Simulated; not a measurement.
# Charge state +1 of O_i (8-fold void) in SiO2 (P3_221), part 2 of 2

Wanted: the geometry of O_i (8-fold void) at charge +1 in SiO2 (P3_221), and the states that it brings. We take a cell of 72 host atoms with 1 O put in.

Plane-wave PAW DFT, PBEsol; relaxation and single points of a defect supercell at fixed charge in a uniform background.

So far. Step 2 (Relaxing the atoms, PBEsol): Among the atoms that came to bonding distance: O53–O73 1.37 Å (from 2.28).

### Step 3. Levels and charges at this geometry

Level of this step: plane-wave PAW DFT, PBEsol; single point of a charged defect supercell on the structure relaxed with PBEsol; PAW set soft_1.

The relaxed structure is kept and the sampling changed to a 2×2×2 shifted mesh. This run also reports how far each state near the gap is spread, and the spin density at the nuclei.

The sampling is now a 2×2×2 shifted mesh.

File qp1_M1.point/input.yaml:

```yaml
crystal:
  checkpoint: "../qp1_M1.relax.run"
  host: checkpoint
total_charge: 1
basis:
  ecutwfc: 420
  xc_grid: 2
hamiltonian:
  xc: pbesol
  pseudopotentials: { kind: paw, paw: { folder: soft_1 }, xc_functional: pbe }
kpoints:
  mp_grid: { grid: [2, 2, 2], shift: [0.5, 0.5, 0.5] }
magnetization:
  spin_polarized: true
  initial_magnetization: 1
  spin_locking: { lock_magnetization: hard }
scf:
  occupations: { method: fermi_dirac, width: 0.01 }
  max_iter: 80
output:
  forces: true
  eigenvalues: true
  charged_corrections:
    epsilon: [2.49, 2.49, 2.52]
    static_epsilon: [4.63, 4.63, 4.85]
    defect_position: [1.0, 0.173757, 0.416667]
  eigenstates: { localisation: true }
  populations: true
  efg: {}
checkpoint:
  read: "../qp1_M1.relax.run"
  write: "../qp1_M1.point.run"
  compress: false
  write_wavefunctions: false
  write_every: 100000
```

Launch:

```console
$ dft run input.yaml --threads 4 --pin off --max-ram 7536MiB --backend cpu --events-out ev --progress --plain --runs-dir out
```

Numbers of over 12 decimals in the logs are rounded to 6 here.

The log of the run:

```text
[...]
crystal.checkpoint: the structure is that of <dir>, a `relax` run, at its step 17: its result, under pbesol at a charge of 1 e; 73 atoms read, 0 with a starting moment; crystal.structure_sha256 for this input is
[...]
Crystal: 73 atoms, lattice volume = 923.038 Å³
Basis set: ecut = 420 eV, 18049 PW (Γ), exchange–correlation on 144×144×150 points (8 copies of the dense FFT grid, shifted against one another)
Bands: 268, of which v1, the nominal top of the filled ones, is band 195 counted from 1 (194 counted from 0)
Symmetry: 1 space group operations
[...]
k-points: 4 of 8 (time reversal used)
[...]
Stability of the state it starts from, as read at its close in the collinear treatment: not read negative (Ritz values of 1 − χ₀K, real part plus size of imaginary part, from 0.91 to 1.0, by its mixing steps under no symmetry); [...]
Starting moments: Σ|m| = 1 μB on 73 of 73 sites; this step starts from the density that it was given
[...]
iter 1 solved again at ethr=3.99e-7 eV; its pass at ethr=3.10e-3 eV (dr2=1.55e-3 eV) is discarded
[...]
SCF iter   6: F=-42477.744682 eV  HF=-42477.744682 eV  |F-HF|=3.09e-9  |Δ(HF+E_count)|=   1.46e-8  Δρ=8.37e-7 (↑6.32e-7 ↓8.37e-7)  dr2=1.37e-8  dr2_m=9.04e-10  M=1.000 μB ∫|m|=1.074 μB  ethr=2.26e-11  ⟨swp⟩=3.6  Hψ=5224  notcnv=0
SCF 1 converged in 6 iterations: F = -42477.744682 eV  dr2 = 1.37e-8
[...]
SCF converged after 6 iterations
[...]
Magnetization: 1.0000 μB (195.0000 up, 194.0000 down)
Absolute magnetization: 1.0747 μB (∫|ρ↑−ρ↓|, with the PAW one-centre terms)
[...]
Per-site moments (μB) at R_I (Å): [(-0.00017985, 0.667075), (-1.072004229721505e-5, 0.667332), (-9.054689277599998e-6, 0.667770), [... 70 left out ...]
Free energy (F): -42477.744682 eV
[...]
Internal energy: -42477.744682 eV  (E = F + TS)
E sigma→0 (E₀):  -42477.744682 eV
Fermi energy:    2.936298 (↑ 5.094942, ↓ 2.934943) eV
[...]
--- Forces (eV/Å), atoms counted from 1 ---
  atom   1  Si    -0.00332424    -0.00147334    -0.00635698
  atom   2  Si    -0.00140288    -0.00976620    -0.00121761
  [... 1 atom left out ...]
  atom   4  O     -0.00158095     0.00347103     0.00300622
  atom   5  O     -0.00404321     0.00225799    -0.00124652
  [... 1 atom left out ...]
  atom   7  O     -0.00061886    -0.00184764     0.00180198
  [... 3 atoms left out ...]
  atom  11  Si     0.00417238    -0.00774131    -0.00636552
  [... 3 atoms left out ...]
  atom  15  O      0.00418287    -0.00452260    -0.00571506
  [... 23 atoms left out ...]
  atom  39  Si    -0.01123857    -0.01259283     0.00123997
  [... 5 atoms left out ...]
  atom  45  O      0.00700589     0.00406337    -0.00118675
  [... 7 atoms left out ...]
  atom  53  O      0.00269475    -0.00248335     0.00068282
  [... 5 atoms left out ...]
  atom  59  O      0.00768969    -0.00280653     0.00585785
  [... 13 atoms left out ...]
  atom  73  O      0.00766397     0.01192753     0.00388277
  max |Σ_I F_I| component: 8.16e-5 eV/Å
--- PAW observables at the nuclei: V_zz in 10²¹ V/m², potentials from the cell's mean, atoms counted from 1 ---
  [... 6 lines on atoms farther from the defect left out ...]
  atom   4  O  V_zz =    +8.597635   η = 0.3908   by run symmetry: allowed
            electrostatic potential = -618.569953 V   contact ρ = 2144.358875 e/Å³   contact ρ_s (e/Å³): all electrons +0.255063, valence +0.407328
  atom   5  O  V_zz =    +9.567311   η = 0.1675   by run symmetry: allowed
[...]
atom   7  O  V_zz =    +9.323055   η = 0.1942   by run symmetry: allowed
[...]
atom  11  Si V_zz =    +1.664630   η = 0.2538   by run symmetry: allowed
[...]
atom  15  O  V_zz =    +9.719392   η = 0.2939   by run symmetry: allowed
[...]
atom  39  Si V_zz =    +0.835744   η = 0.4075   by run symmetry: allowed
[...]
atom  45  O  V_zz =    +9.760785   η = 0.1738   by run symmetry: allowed
[...]
atom  53  O  V_zz =   +17.613592   η = 0.6060   by run symmetry: allowed
[...]
atom  59  O  V_zz =    +9.326927   η = 0.3104   by run symmetry: allowed
[...]
atom  73  O  V_zz =   -30.687810   η = 0.8516   by run symmetry: allowed
[...]
F Makov-Payne    = n/a  (the rows are of the electrons' constant alone; dft place-levels tells what screens the charge)
[...]
--- Band table (eV; the first three rows and the last of 8) ---
[...]
[... further k-points left out ...]
--- Löwdin populations: 73 sites ---
  site symbol       q [e]    m [muB]
     0     Si      2.2885    -0.0016
     1     Si      2.2920    -0.0001
  [... 1 atom left out ...]
     3      O      6.6891     0.1034
     4      O      6.7319     0.0038
  [... 1 atom left out ...]
     6      O      6.7333     0.0008
  [... 3 atoms left out ...]
    10     Si      2.2932    -0.0010
  [... 3 atoms left out ...]
    14      O      6.7177    -0.0001
  [... 23 atoms left out ...]
    38     Si      2.2980    -0.0031
  [... 5 atoms left out ...]
    44      O      6.7279     0.0111
  [... 7 atoms left out ...]
    52      O      6.2187     0.1662
  [... 5 atoms left out ...]
    58      O      6.7285     0.0324
  [... 13 atoms left out ...]
    72      O      6.1065     0.6553
  spilling = 0.013594 (of n_electrons = 389.000000)
```

Run time: 2.7 min. Hardware: 4 threads of Arm Neoverse V2, shared host; peak memory 4.8 GiB.

The column dr2 measures how far the density is from self-consistency, as an energy; F and HF (Harris–Foulkes) agree once it is small.

Under PBEsol at a 2×2×2 shifted mesh the largest force component on this structure is 0.01 eV/Å.

From eigenstates.tsv, first k-point; energies on the run's zero. The participation number counts the atoms that a state is spread over, of 73; bands count from 0.

```csv
spin,band,energy (eV),occupation,participation,largest share on,share
down,188,2.263,1.00,28.4,O73,0.10
down,189,2.287,1.00,30.6,O73,0.07
down,190,2.306,1.00,23.6,O24,0.09
down,191,2.353,1.00,33.4,O50,0.06
down,192,2.384,1.00,28.9,O23,0.08
down,193,2.401,1.00,13.7,O73,0.24
down,194,3.464,0.00,2.6,O73,0.59
down,195,8.198,0.00,3.9,O73,0.39
down,196,8.772,0.00,40.8,O53,0.07
down,197,9.341,0.00,36.0,Si10,0.07
down,198,9.544,0.00,53.9,O41,0.04
up,189,2.242,1.00,35.1,O73,0.06
up,190,2.281,1.00,33.0,O44,0.06
up,191,2.304,1.00,28.5,O60,0.07
up,192,2.348,1.00,33.3,O6,0.05
up,193,2.358,1.00,32.3,O24,0.06
up,194,2.395,1.00,31.0,O23,0.06
up,195,7.807,0.00,3.2,O73,0.43
up,196,8.736,0.00,39.4,O53,0.07
up,197,9.316,0.00,37.2,Si10,0.07
up,198,9.538,0.00,53.7,O41,0.04
up,199,9.751,0.00,54.4,O52,0.04
```

Under PBEsol at the first k-point of a 2×2×2 shifted mesh, the highest filled state is spin down, spread over 14 of 73 atoms, and the lowest empty one, 1.06 eV above it, is spin down, spread over 3 of 73 atoms.

Löwdin populations of the atoms near the centre, and their excess over far atoms of the same element, which can also hold differences between inequivalent host sites (the log counts sites from 0):

```csv
atom,distance from the centre (Å),electrons,excess
O73,0.76,6.107,-0.630
O53,2.04,6.219,-0.518
O7,2.28,6.733,-0.003
O59,2.33,6.728,-0.008
O4,2.37,6.689,-0.047
O45,2.39,6.728,-0.008
Si11,2.53,2.293,0.003
Si39,2.54,2.298,0.008
```

The largest moments in the atoms' spheres: O73 0.43, O53 0.11, O4 0.08, O59 0.03, O54 0.01, O45 0.01 μB.

Isotropic hyperfine couplings from the contact spin densities (Fermi contact term with core polarisation, no dipolar part), the largest:

```csv
atom,isotope,distance from the centre (Å),contact spin density (e/Å³),A (MHz)
O4,17O,2.37,0.255,-22.9
O73,17O,0.76,0.236,-21.2
O53,17O,2.04,0.151,-13.5
O59,17O,2.33,0.146,-13.1
Si21,29Si,3.06,-0.0282,3.7
Si47,29Si,3.15,-0.0266,3.5
O54,17O,3.61,0.0338,-3.0
Si1,29Si,2.82,-0.0226,3.0
O27,17O,4.34,0.0238,-2.1
Si39,29Si,2.54,-0.0119,1.6
```

### Step 4. What came out

```json
{
  "charge": "+1",
  "total moment": "1.00 μB, locked in the input",
  "energy gained in the first finished relaxation of this state as set up": "4.78 eV, from the start as set up",
  "largest displacement from the places given at the start": "0.76 Å",
  "neighbours of O73": "O 1.37, O 2.32, Si 2.50, Si 2.61, O 2.62, O 2.62, O 2.63, Si 2.66 Å",
  "highest filled state at the first k-point": "spin down, spread over 14 of 73 atoms",
  "lowest empty state at the first k-point": "1.06 eV above it, spin down, spread over 3 of 73 atoms",
  "largest moment in an atom's sphere": "0.43 μB on O73",
  "largest contact hyperfine coupling": "-23 MHz (17O, O4)"
}
```

**Reading.** At charge +1 the cell relaxes by 4.78 eV from its start (a figure that depends in part on that start) in its first finished relaxation; after the last one (PBEsol) atoms stand up to 0.76 Å from the places given at the start; at the first k-point the highest filled state is spread over 14 of 73 atoms and the lowest empty one lies 1.06 eV above it. The energy fell by 4.783 eV from the randomly displaced start; against the sites as typed, O73 ends farthest off, by 0.76 Å, once the mean shift is taken out. O73 ends 0.76 Å from where it was put, so the defect's name tells the start alone. Limits: PBEsol makes the gap too small and tends to spread out bound carriers.

[Logs are printed without paths, hosts, clocks, repeated set-up lines and the standing remarks that a program may print on its own settings, such as how far it seeks lower states.]

[Hosts, paths, dates, database ids (printed as entryN), source tags and the programs' standing remarks are cut or masked in the printed files.]

[A defect's name tells the site on which it was built; relaxed atoms can leave that site.]

[For some hosts the program warned that the k-mesh of the response run may be too coarse for force constants and the static dielectric constant; such warnings are not shown here.]
